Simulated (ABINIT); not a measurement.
Two runs on LiBr (Fm-3m).

```
Li Br
1.0
     0.00000    2.75065    2.75065
     2.75065    0.00000    2.75065
     2.75065    2.75065    0.00000
Li Br
1 1
Cartesian
  0.0000 0.0000 0.0000
  2.7506 2.7507 2.7506
```

The cell and positions come from the Crystallography Open Database and are kept as given unless a step says otherwise.

The first (ABINIT, G0W0 on PBE, norm-conserving files, 4×4×4 mesh, 141 bands, screening to 190.5 eV, Godby-Needs plasmon pole) moved the gap on the mesh from 4.94 eV to 7.07 eV.

Question: What gap does the second give (ABINIT, QSGW on PBE, norm-conserving files, 4×4×4 mesh, 141 bands, screening to 190.5 eV, Godby-Needs plasmon pole, carried to self-consistency)?

8.13 eV, that is +1.05 eV from the first. Updating levels and orbitals weakens the screening, and without vertex terms the gap overshoots.

The 4×4×4 mesh is coarse for this cell, which bears on the long-range parts of exchange and screening.

In the updated screening the q = 0 part is built from Kohn-Sham bands under a rigid shift, the other q from the quasiparticle levels.

Wall times in the study that this comes from, which may hold more runs than are used here (ABINIT, PBE, LiBr, 2 atoms, cutoff 33 Ha), all on 8 MPI ranks of AMD EPYC 7R43 (Zen 3), shared host:

| run | k-mesh | bands | screening cutoff | frequencies | runs | wall time |
| --- | --- | --- | --- | --- | --- | --- |
| SCF | 6×6×6 | – | – | – | 1 | 3.5 s |
| states at fixed density | 4×4×4 | 149 | – | – | 1 | 10 s |
| screening | 4×4×4 | 141 | 7 Ha | plasmon pole | 1 | 7.9 s |
| G0W0 self-energy | 4×4×4 | 141 | 7 Ha | plasmon pole | 1 | 5.8 s |
| QSGW self-energy, one cycle | 4×4×4 | 141 | 7 Ha | plasmon pole | 5 | 2.4 to 2.5 min each |
| screening, one cycle | 4×4×4 | 141 | 7 Ha | plasmon pole | 8 | 2.9 to 8 s each |

Each time is that of one step. Some steps read the files of earlier runs, which need not all be listed here.

[Paths, hosts, dates, memory and timing lines, banners, echoed tables and standing remarks are left out of the program output.]

[Logs are printed without paths, hosts, clocks, repeated set-up lines and the standing remarks that a program may print on its own settings, such as how far it seeks lower states.]

[Runs of the session that timed out or met a known fault of the program may be left out.]

[Hosts, paths, dates, database ids (printed as entryN), source tags and the programs' standing remarks are cut or masked in the printed files.]

[G0W0 gaps are taken among the corrected bands and points alone; a level outside them can change the order at an edge.]

[Where the unnamed code stands beside ABINIT at settings called matched, ABINIT's density can come from a denser mesh and the files from another edition; pairs whose starting gaps differed by over 0.03 eV were left out, so agreement reads better than it is.]
